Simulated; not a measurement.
## Preparing AlN (P6_3mc) as a host crystal

Before any defect goes in: AlN (P6_3mc) at rest, and how it screens a charge.

Calculated with an electronic-structure code; plane-wave PAW DFT, LDA; relaxation of the host's cell and atoms, in the first sound run; inputs show where later runs differ.

### Step 1. Set-up

It takes space group P6_3mc (No. 186, hexagonal). Conventional cell: a = 3.112 Å, b = 3.112 Å, c = 4.982 Å, α = 90.00°, β = 90.00°, γ = 120.00°. Al has 4 N at 1.89 to 1.90 Å nearest. N has 4 Al at 1.89 to 1.90 Å nearest. Farther neighbours and most contacts between anions are not listed.

### Step 2. Host cell relaxation

Cell and atoms are relaxed together, until forces and stress fall under their thresholds.

Input file cell/input.yaml:

```yaml
crystal:
  lattice:
    - [3.112, 0.0, 0.0]
    - [-1.556, 2.695071, 0.0]
    - [0.0, 0.0, 4.982]
  atoms:
    - { symbol: Al, position: [0.66666667, 0.33333333, 0.5] }
    - { symbol: Al, position: [0.33333333, 0.66666667, 0.99998] }
    - { symbol: "N", position: [0.33333333, 0.66666667, 0.382] }
    - { symbol: "N", position: [0.66666667, 0.33333333, 0.882] }
basis:
  ecutwfc: 420
  xc_grid: 2
hamiltonian:
  xc: lda
kpoints:
  mp_grid: { grid: [10, 10, 6] }
scf:
  occupations: { method: fixed }
  max_iter: 100
relax:
  f_tol: 0.005
  max_steps: 60
  cell: {}
output:
  forces: true
  stress: true
checkpoint:
  write: "../cell.run"
  compress: false
  write_wavefunctions: false
  write_every: 100000
```

Started as:

```sh
$ dft run input.yaml --threads 4 --pin off --max-ram 9420MiB --backend cpu --events-out ev --progress --plain --runs-dir out
```

Numbers of over 12 decimals in the logs are rounded to 6 here.

Output:

```text
[... repeated set-up lines and file paths are left out, and long positions are rounded to six places ...]
Warning: at least one further symmetry operation maps every atom of the structure, as the run holds it, onto an atom to within 2.00e-5 (fractional), and is not used: to satisfy it, and what else the atoms miss by up to 2.00e-5, twice [...]
Engine: dft, aarch64-unknown-linux-gnu
Pseudopotentials: kind: paw
Pseudopotential: Al, paw, valence charge 3, recommended cutoff 420 eV (normal), Al.paw
Pseudopotential: N, paw, valence charge 5, recommended cutoff 420 eV (normal), N.paw
Functional definition: SPW92
  exchange = slater_x
  correlation = pw_c
Crystal: 4 atoms, lattice volume = 41.784 Å³
Basis set: ecut = 420 eV, 809 PW (Γ), exchange–correlation on 48×48×72 points (8 copies of the dense FFT grid, shifted against one another)
Bands: 12, of which v1, the nominal top of the filled ones, is band 8 counted from 1 (7 counted from 0)
Symmetry: 6 space group operations
Space group: P3m1 (ITA 156), of the structure as read, at distance tolerance 3.5e-5 Å
k-points: 72 of 600 (time reversal used)
Non-local potential: Al, projectors of the file, l = 0: 2, l = 1: 2, l = 2: 1
Non-local potential: N, projectors of the file, l = 0: 2, l = 1: 2, l = 2: 1
PAW form: soft (Blöchl's): semilocal exchange-correlation on the pseudo side does not see the compensation charge
PAW frozen core: Al, regenerated for the run's functional, and the local potential with it (the file was generated under x = pbe(κ = 0.804, μ = 0.219515), c = pbe(β = 0.066725))
PAW frozen core: N, regenerated for the run's functional, and the local potential with it (the file was generated under x = pbe(κ = 0.804, μ = 0.219515), c = pbe(β = 0.066725))
PAW one-centre angular grid: Al, 110 points (default); XC on 64 Gauss nodes
PAW one-centre angular grid: N, 110 points (default); XC on 64 Gauss nodes
Initial density: superposition of atomic densities (neutral atoms: chi_scale 0, normalization atom), corrected by the library's trained network
Initial wavefunctions: pseudopotential atomic-orbital guess
Functional: x = slater, c = lda
SCF iter   1: F=—  HF=-1779.713230 eV  |F-HF|=—  |Δ(HF+E_count)|=         —  Δρ=9.30e-3  dr2=4.17e-2  ethr=1.77e-3  ⟨swp⟩=5.0  Hψ=4816  notcnv=0  defer=133
preconditioner: auto → none  [insulator: Δε(μ)=4.136 eV  Ē_g=12.899 eV  n_scr=2 (ndim 8)  ℏωp=23.0 eV  f_vac=0.000  ε∞_Penn≈4.2]
SCF iter   2: F=—  HF=-1779.702536 eV  |F-HF|=—  |Δ(HF+E_count)|=   1.07e-2  Δρ=5.07e-3  dr2=6.16e-3  ethr=2.60e-4  ⟨swp⟩=2.6  Hψ=2045  notcnv=0  defer=144
SCF iter   3: F=—  HF=-1779.700545 eV  |F-HF|=—  |Δ(HF+E_count)|=   1.99e-3  Δρ=1.48e-3  dr2=3.91e-4  ethr=3.85e-5  ⟨swp⟩=2.0  Hψ=1449  notcnv=0  defer=144
SCF iter   4: F=—  HF=-1779.700359 eV  |F-HF|=—  |Δ(HF+E_count)|=   1.86e-4  Δρ=1.17e-4  dr2=2.28e-6  ethr=2.44e-6  ⟨swp⟩=2.6  Hψ=1492  notcnv=0  defer=144
SCF iter   5: F=—  HF=-1779.700358 eV  |F-HF|=—  |Δ(HF+E_count)|=   5.69e-7  Δρ=7.15e-6  dr2=1.00e-8  ethr=1.43e-8  ⟨swp⟩=2.1  Hψ=1440  notcnv=0  defer=5
SCF iter   6: F=-1779.700358 eV  HF=-1779.700358 eV  |F-HF|=1.45e-8  |Δ(HF+E_count)|=   4.91e-9  Δρ=5.81e-6  dr2=1.60e-8  ethr=6.26e-11  ⟨swp⟩=1.9  Hψ=2761  notcnv=0
SCF 1 converged in 6 iterations: F = -1779.700358 eV  dr2 = 1.60e-8
  greatest PAW one-centre occupation: 0.780 electrons in one spin orbital (limit 2), on the N atom at site 3 (counted from 0), in its partial waves of l = 0
relax step   1: F+E_penalty+E_count = -1779.70035796 eV  Δ(F+E_penalty+E_count) = +0.000e0 eV  max|allowed force component| = 1.578e-2 eV/Å  Δτ_max = 0.0000 Å  P = -4.602 GPa  Ω = 41.784 Å³  (6 SCF iters, dr2 threshold 1.00e-7 eV, accepted)
[... the SCF cycles and remarks between the steps are left out from here to the last step ...]
relax step   2: F+E_penalty+E_count = -1779.71251867 eV  Δ(F+E_penalty+E_count) = -1.216e-2 eV  max|allowed force component| = 8.161e-3 eV/Å  Δτ_max = 0.0001 Å  P = -2.276 GPa  Ω = 41.311 Å³  energy of the carried Pulay correction = +1.962e-3 eV  (5 SCF iters, dr2 threshold 4.00e-7 eV, accepted)
relax step   3: F+E_penalty+E_count = -1779.71747038 eV  Δ(F+E_penalty+E_count) = -4.952e-3 eV  max|allowed force component| = 1.757e-3 eV/Å  Δτ_max = 0.0000 Å  P = -0.064 GPa  Ω = 40.882 Å³  energy of the carried Pulay correction = +3.759e-3 eV  (5 SCF iters, dr2 threshold 4.00e-7 eV, accepted)
relax step   4: F+E_penalty+E_count = -1779.71752193 eV  Δ(F+E_penalty+E_count) = -5.155e-5 eV  max|allowed force component| = 8.940e-4 eV/Å  Δτ_max = 0.0001 Å  P = -0.001 GPa  Ω = 40.870 Å³  energy of the carried Pulay correction = +3.807e-3 eV  (5 SCF iters, dr2 threshold 1.91e-8 eV, accepted)
relax step   5: F+E_penalty+E_count = -1779.71420518 eV  Δ(F+E_penalty+E_count) = +3.317e-3 eV  max|allowed force component| = 8.486e-4 eV/Å  Δτ_max = 0.0000 Å  P = -0.143 GPa  Ω = 40.870 Å³  stress off target by 1.49e-1 GPa  SCF on the basis re-selected at this cell (its energy is not comparable with the rows above)  (5 SCF iters)
relax step   6: F+E_penalty+E_count = -1779.71432794 eV  Δ(F+E_penalty+E_count) = -1.228e-4 eV  max|allowed force component| = 1.707e-3 eV/Å  Δτ_max = 0.0000 Å  P = -0.004 GPa  Ω = 40.844 Å³  energy of the carried Pulay correction = +1.103e-4 eV  (4 SCF iters, dr2 threshold 5.58e-8 eV, accepted)
iter 1 solved again at ethr=3.72e-9 eV; its pass at ethr=3.10e-3 eV (dr2=5.96e-7 eV) is discarded
SCF iter   1: F=—  HF=-1779.714273 eV  |F-HF|=—  |Δ(HF+E_count)|=         —  Δρ=3.09e-6  dr2=1.20e-9  ethr=3.72e-9  ⟨swp⟩=3.1  Hψ=7462  notcnv=0  defer=144
SCF iter   2: F=—  HF=-1779.714273 eV  |F-HF|=—  |Δ(HF+E_count)|=  6.46e-11  Δρ=1.52e-6  dr2=4.55e-10  ethr=7.52e-12  ⟨swp⟩=2.0  Hψ=1423  notcnv=0  defer=144
SCF iter   3: F=—  HF=-1779.714273 eV  |F-HF|=—  |Δ(HF+E_count)|=  3.82e-11  Δρ=8.46e-7  dr2=8.45e-11  ethr=2.84e-12  ⟨swp⟩=2.4  Hψ=1309  notcnv=0  defer=144
SCF iter   4: F=-1779.714273 eV  HF=-1779.714273 eV  |F-HF|=1.14e-11  |Δ(HF+E_count)|=  1.27e-11  Δρ=4.19e-7  dr2=2.28e-11  ethr=1.00e-12  ⟨swp⟩=4.0  Hψ=2721  notcnv=0
SCF 7 converged in 4 iterations: F = -1779.714273 eV  dr2 = 2.28e-11
relax step   7: F+E_penalty+E_count = -1779.71427349 eV  Δ(F+E_penalty+E_count) = +5.445e-5 eV  max|allowed force component| = 1.670e-3 eV/Å  Δτ_max = 0.0000 Å  P = -0.007 GPa  Ω = 40.844 Å³  stress off target by 7.76e-3 GPa  SCF on the basis re-selected at this cell (its energy is not comparable with the rows above)  (4 SCF iters)
basis re-selected at this cell: Δ(F+E_penalty+E_count) = +5.445e-5 eV, ΔP = -0.002 GPa vs the last step (what re-selecting the basis moved, of the pressure what is left beyond the Pulay correction that the steps carried, after the strain that the cell walked [...]
SCF converged after 4 iterations
Free energy (F): -1779.714273 eV
Harris-Foulkes:  -1779.714273 eV  (|F-HF|=1.14e-11)
Internal energy: -1779.714273 eV  (E = F + TS)
E sigma→0 (E₀):  -1779.714273 eV
Fermi energy:    7.101095 eV
--- Per-component energies (eV) ---
  E_band       = 29.469857
  E_kinetic    = 319.536255
  E_local      = -445.263620  (includes V_loc(G=0)·N_el)
  E_nonlocal   = 115.277976
  E_hartree    = 152.626153
  E_xc         = -201.677150
  E_vxc        = -215.782707  (∫ρ·V_xc dr)
  E_paw        = -1124.219236  (= ΣΔE_a)
  E_vpaw       = -49.550625  (= ΣTr[D̂ρ^β])
  E_aug_tail   = 0.000182  (compensation charges beyond the density's cutoff)
  E_ewald      = -596.266354
  E_core_change = 0.271521  (= ΣΔE_core)
  E_smearing   = -0.000000  (= −TS)
  E_closure    = 0.000000  (closes the sum)
  Σ components = -1779.714273   (vs F -1779.714273, Δ=0.00e0)
--- Forces (eV/Å), atoms counted from 1 ---
  atom   1  Al     0.00000000     0.00000000    -0.00166992
  atom   2  Al     0.00000000     0.00000000    -0.00105394
  atom   3  N      0.00000000     0.00000000     0.00131385
  atom   4  N     -0.00000000     0.00000000     0.00141017
  max |Σ_I F_I| component: 1.54e-7 eV/Å
--- Stress (GPa, compression-positive) ---
       -0.007755      -0.000000      -0.000000
        0.000000      -0.007755       0.000000
       -0.000000       0.000000      -0.004071
  P = ⅓ Tr σ = -0.0065 GPa (-0.065 kbar)
--- Relaxed structure (5 steps of the walk, 5 accepted, 2 SCFs on fresh bases) ---
  F+E_penalty+E_count = -1779.71427349 eV   max|allowed force component| = 1.670e-3 eV/Å   (the final SCF, on the basis selected at the relaxed cell)
  cell:  # Å, volume = 40.8435 Å³
    - [3.088742, 0.0, -3.504221617368139e-18]
    - [-1.544371, 2.674929, 1.75211080868407e-18]
    - [-5.609907545300401e-18, 0, 4.943439]
  atoms:
    - { symbol: Al, position: [0.666667, 0.333333, 0.500020] }
    - { symbol: Al, position: [0.333333, 0.666667, 1.000016] }
    - { symbol: N, position: [0.333333, 0.666667, 0.381972] }
    - { symbol: N, position: [0.666667, 0.333333, 0.881972] }
```

Wall time 5.6 s (4 threads of Arm Neoverse V1, shared host); peak memory 0.35 GiB; 20 s of CPU time.

Relaxation path:

| step | energy less that of the first step (eV) | largest force component (eV/Å) | pressure (GPa) | volume (Å³) |
| --- | --- | --- | --- | --- |
| 1 | 0.0000 | 0.0158 | -4.60 | 41.78 |
| 2 | -0.0122 | 0.0082 | -2.28 | 41.31 |
| 3 | -0.0171 | 0.0018 | -0.06 | 40.88 |
| 4 | -0.0172 | 0.0009 | 0.00 | 40.87 |
| 5 | -0.0138 | 0.0008 | -0.14 | 40.87 |
| 6 | -0.0140 | 0.0017 | 0.00 | 40.84 |
| 7* | -0.0139 | 0.0017 | -0.01 | 40.84 |

Relaxation steps marked * repeat the geometry before them on a plane-wave basis chosen anew for their cell, so energy and pressure can jump there. The log counts 2 steps on a newly chosen plane-wave basis, not all of them marked here; energy and pressure can jump at such steps.

Forces are held to the 6 operations that the run works with; a distortion that breaks them can't arise in this run.

| conventional cell, symmetrised | before | after | change |
| --- | --- | --- | --- |
| a (Å) | 3.112 | 3.089 | -0.7 % |
| b (Å) | 3.112 | 3.089 | -0.7 % |
| c (Å) | 4.982 | 4.943 | -0.8 % |
| volume (Å³/atom) | 10.45 | 10.21 | -2.3 % |

The relaxed structure:

```
Al N
1.0
     3.08874    0.00000    0.00000
    -1.54437    2.67493    0.00000
     0.00000    0.00000    4.94344
Al N
2 2
Direct
  0.66667 0.33333 0.50002
  0.33333 0.66667 0.00002
  0.33333 0.66667 0.38197
  0.66667 0.33333 0.88197
```

Numbers from this step:

```yaml
pressure: -0.006527 GPa
```

The relaxation ends with a largest force component of 0.0017 eV/Å and a pressure of -0.01 GPa.

### Step 3. Dielectric tensors of the host

The response to a uniform electric field gives the electronic dielectric tensor.

This step: plane-wave PAW DFPT, PBEsol; dielectric tensors, Born charges and zone-centre modes of the host.

Input file eps/input.yaml:

```yaml
crystal:
  lattice:
    - [3.0887419749, 0.0, 0.0]
    - [-1.5443709874, 2.674929016, 0.0]
    - [0.0, 0.0, 4.943439382]
  atoms:
    - { symbol: Al, position: [0.6666666667, 0.3333333333, 0.5000201693] }
    - { symbol: Al, position: [0.3333333333, 0.6666666667, 1.0000160671] }
    - { symbol: "N", position: [0.3333333333, 0.6666666667, 0.3819722349] }
    - { symbol: "N", position: [0.6666666667, 0.3333333333, 0.8819715287] }
basis:
  ecutwfc: 420
hamiltonian:
  xc: pbesol
kpoints:
  mp_grid: { grid: [9, 9, 5] }
scf:
  occupations: { method: fixed }
  max_iter: 100
phonons:
  method: dfpt
  dielectric: true
  rigid_motions: translations
```

Output:

```text
[...]
Warning: the atoms were moved onto the symmetric positions of the space group found under crystal.symmetry.tolerance 1.0e-5 (fractional; [...]
[...]
Crystal: 4 atoms, lattice volume = 40.844 Å³
Basis set: ecut = 420 eV, 785 PW (Γ), exchange–correlation on 48×48×72 points (8 copies of the dense FFT grid, shifted against one another)
Bands: 12, of which v1, the nominal top of the filled ones, is band 8 counted from 1 (7 counted from 0)
Symmetry: 12 space group operations
k-points: 115 of 405 (irreducible under 2 space group operations, time reversal used)
[...]
SCF iter   1: F=—  HF=-1811.914880 eV  |F-HF|=—  |Δ(HF+E_count)|=         —  Δρ=1.05e-2  dr2=4.76e-2  ethr=1.77e-3  ⟨swp⟩=4.9  Hψ=7658  notcnv=0  defer=218
[...]
SCF iter   6: F=-1811.901034 eV  HF=-1811.901034 eV  |F-HF|=4.23e-11  |Δ(HF+E_count)|=   5.25e-9  Δρ=7.12e-7  dr2=8.00e-11  ethr=1.00e-12  ⟨swp⟩=5.8  Hψ=9484  notcnv=0
SCF 1 converged in 6 iterations: F = -1811.901034 eV  dr2 = 8.00e-11
[...]
NSCF: frozen V_eff on 6 k-points
DFPT response loops at Γ: preconditioner auto → none (the input reference at scf.mixing.eps_inf says where Resta's filter doesn't serve); β = 0.50; Broyden in place of MSR1
── the response to a field inside a basis, on 10×10×6 k-points: an SCF that follows is theirs, and a resumed run solves both again ──
Bands: 9, of which v1, the nominal top of the filled ones, is band 8 counted from 1 (7 counted from 0)
k-points: 90 of 600 (irreducible under 4 space group operations, time reversal used)
[...]
Eigensolver: Dense (90 Hₖ)
SCF iter   1: F=—  HF=-1811.903282 eV  |F-HF|=—  |Δ(HF+E_count)|=         —  Δρ=3.82e-4  dr2=9.03e-6  ethr=1.00e-1
[...]
SCF iter   4: F=-1811.903290 eV  HF=-1811.903290 eV  |F-HF|=2.33e-9  |Δ(HF+E_count)|=   7.71e-8  Δρ=5.32e-6  dr2=3.38e-9  ethr=4.15e-9
SCF 1 converged in 4 iterations: F = -1811.903290 eV  dr2 = 3.38e-9
[...]
SCF converged after 6 iterations
Free energy (F): -1811.901034 eV
[...]
Internal energy: -1811.901034 eV  (E = F + TS)
E sigma→0 (E₀):  -1811.901034 eV
Fermi energy:    7.300229 eV
[...]
--- Band table (eV; the first three rows and the last of 115) ---
  k-point 0: bands = [... 4 lower, 6.4121, 7.0715, 7.0715, 7.3002, 11.6078, 14.0506, 17.9817, 18.4887]
  k-point 1: bands = [... 4 lower, 6.4713, 6.4713, 7.0048, 7.0048, 12.2792, 14.1424, 17.7401, 18.4500]
  [... further k-points left out ...]
--- Phonons (Γ-DFPT): 4 representative perturbations + reference, on 115 of 405 k-points (Σ response iterations 12) ---
  k mesh reduced under 2 symmetry operations, with k and −k counted as one. Each operation leaves every solved perturbation unchanged. A smaller set is not considered because the run solves the response to a homogeneous field
  ASR residual: 4.360e-4 → 0.000e0 eV/Å²; symmetrization residual: 2.195e-4 eV/Å²
  ASR residual per site (eV/Å²): 4.36e-4 4.36e-4 3.76e-4 3.76e-4
  Γ frequencies (cm⁻¹): 0.00 0.00 0.00 234.08 234.08 554.76 627.55 676.45 676.45 685.55 685.55 732.34
  ε∞ (high-frequency dielectric tensor):
        4.449745    -0.000000    -0.000000
       -0.000000     4.449745     0.000000
       -0.000000     0.000000     4.684152
  ε⁰ (static dielectric tensor: ions relaxed, cell fixed):
        7.990708    -0.000000     0.000000
       -0.000000     7.990708    -0.000000
        0.000000    -0.000000     9.477485
  ε⁰ − ε∞ (ionic part):
        3.540963     0.000000     0.000000
        0.000000     3.540963    -0.000000
        0.000000    -0.000000     4.793333
  softest optical mode at Γ: 234.08 cm⁻¹; the repairs (sum rule, projections) moved no ω² at Γ by more than (7.64 cm⁻¹)²
  Born effective charges Z* (e; rows j = field, columns β = displacement):
    site 0:
         2.52355   -0.00000    0.00000
        -0.00000    2.52355   -0.00000
         0.00000   -0.00000    2.68768
    site 1:
         2.52355   -0.00000    0.00000
        -0.00000    2.52355   -0.00000
         0.00000   -0.00000    2.68768
    site 2:
        -2.52355    0.00000   -0.00000
         0.00000   -2.52355    0.00000
        -0.00000   -0.00000   -2.68768
    site 3:
        -2.52355    0.00000    0.00000
         0.00000   -2.52355   -0.00000
        -0.00000    0.00000   -2.68768
  Z* charge neutrality: 2.143e-3 e pre-enforcement
  solved inside a basis spanned on kpoints, on 10×10×6 k-points, its susceptibility summed on 16×16×10: ε∞ is read to err by 1.4e-2, Z* by 1.0e-2 e (field_mesh: kpoints solves on kpoints); Z* is corrected for what the basis lacks
  optical modes at Γ without the LO–TO term, one row a degenerate level:
      ω (cm⁻¹)  modes    IR ((D/Å)²/amu)
        234.08      2             0.0000
        554.76      1             0.0000
        627.55      1            36.1491
        676.45      2             0.0000
        685.55      2            63.7378
        732.34      1             0.0000
  optical modes at Γ + LO–TO along q̂ = [1.0000, 0.0000, 0.0000]:
      ω (cm⁻¹)  modes    IR ((D/Å)²/amu)
        234.08      2             0.0000
        554.76      1             0.0000
        627.55      1            36.1491
        676.45      2             0.0000
        685.55      1            31.8689
        732.34      1             0.0000
        918.68      1            31.8689
  optical modes at Γ + LO–TO along q̂ = [0.0000, 1.0000, 0.0000]:
      ω (cm⁻¹)  modes    IR ((D/Å)²/amu)
        234.08      2             0.0000
        554.76      1             0.0000
        627.55      1            36.1491
        676.45      2             0.0000
        685.55      1            31.8689
        732.34      1             0.0000
        918.68      1            31.8689
  optical modes at Γ + LO–TO along q̂ = [0.0000, 0.0000, 1.0000]:
      ω (cm⁻¹)  modes    IR ((D/Å)²/amu)
        234.08      2             0.0000
        554.76      1             0.0000
        676.45      2             0.0000
        685.55      2            63.7378
        732.34      1             0.0000
        892.65      1            36.1491
```

It took 24 s on 4 threads; peak memory 0.54 GiB.

Electronic dielectric tensor:

```
4.45 0.00 0.00
0.00 4.45 0.00
0.00 0.00 4.68
```

Static dielectric tensor:

```
7.99 0.00 0.00
0.00 7.99 0.00
0.00 0.00 9.48
```

The principal values of the electronic dielectric tensor are 4.45, 4.45 and 4.68. The principal values of the static dielectric tensor are 7.99, 7.99 and 9.48.

### Step 4. Primitive cell on a dense mesh

A dense mesh gives the host's converged energy, against which the supercell's sampling is tested.

This step: plane-wave PAW DFT, LDA; single point of the host's primitive cell on a dense mesh.

Input file dense/input.yaml:

```yaml
crystal:
  lattice:
    - [3.0887419749, 0.0, 0.0]
    - [-1.5443709874, 2.674929016, 0.0]
    - [0.0, 0.0, 4.943439382]
  atoms:
    - { symbol: Al, position: [0.6666666667, 0.3333333333, 0.5000201693] }
    - { symbol: Al, position: [0.3333333333, 0.6666666667, 1.0000160671] }
    - { symbol: "N", position: [0.3333333333, 0.6666666667, 0.3819722349] }
    - { symbol: "N", position: [0.6666666667, 0.3333333333, 0.8819715287] }
basis:
  ecutwfc: 420
  xc_grid: 2
hamiltonian:
  xc: lda
kpoints:
  mp_grid: { grid: [10, 10, 6] }
scf:
  occupations: { method: fermi_dirac, width: 0.01 }
  max_iter: 80
```

Output:

```text
[...]
Crystal: 4 atoms, lattice volume = 40.844 Å³
Basis set: ecut = 420 eV, 785 PW (Γ), exchange–correlation on 48×48×72 points (8 copies of the dense FFT grid, shifted against one another)
Bands: 12, of which v1, the nominal top of the filled ones, is band 8 counted from 1 (7 counted from 0)
Symmetry: 12 space group operations
[...]
k-points: 56 of 600 (time reversal used)
[...]
SCF iter   1: F=—  HF=-1779.727152 eV  |F-HF|=—  |Δ(HF+E_count)|=         —  Δρ=9.42e-3  dr2=4.12e-2  ethr=1.77e-3  ⟨swp⟩=6.3  Hψ=4650  notcnv=0
[...]
SCF iter   6: F=-1779.714273 eV  HF=-1779.714273 eV  |F-HF|=3.18e-12  |Δ(HF+E_count)|=   2.03e-9  Δρ=5.21e-7  dr2=5.77e-11  ethr=4.29e-11  ⟨swp⟩=1.0  Hψ=1893  notcnv=0
SCF 1 converged in 6 iterations: F = -1779.714273 eV  dr2 = 5.77e-11
[...]
SCF converged after 6 iterations
Free energy (F): -1779.714273 eV
[...]
Internal energy: -1779.714273 eV  (E = F + TS)
E sigma→0 (E₀):  -1779.714273 eV
Fermi energy:    9.309618 eV
[...]
```

It took 0.84 s on 4 threads; peak memory 0.3 GiB.

(Part 1 of 3 ends here.)

[Logs are printed without paths, hosts, clocks, repeated set-up lines and the standing remarks that a program may print on its own settings, such as how far it seeks lower states.]

[Hosts, paths, dates, database ids (printed as entryN), source tags and the programs' standing remarks are cut or masked in the printed files.]

[Runs of the host that timed out are not shown.]

[For some hosts the program warned that the k-mesh of the response run may be too coarse for force constants and the static dielectric constant; such warnings are not always shown.]
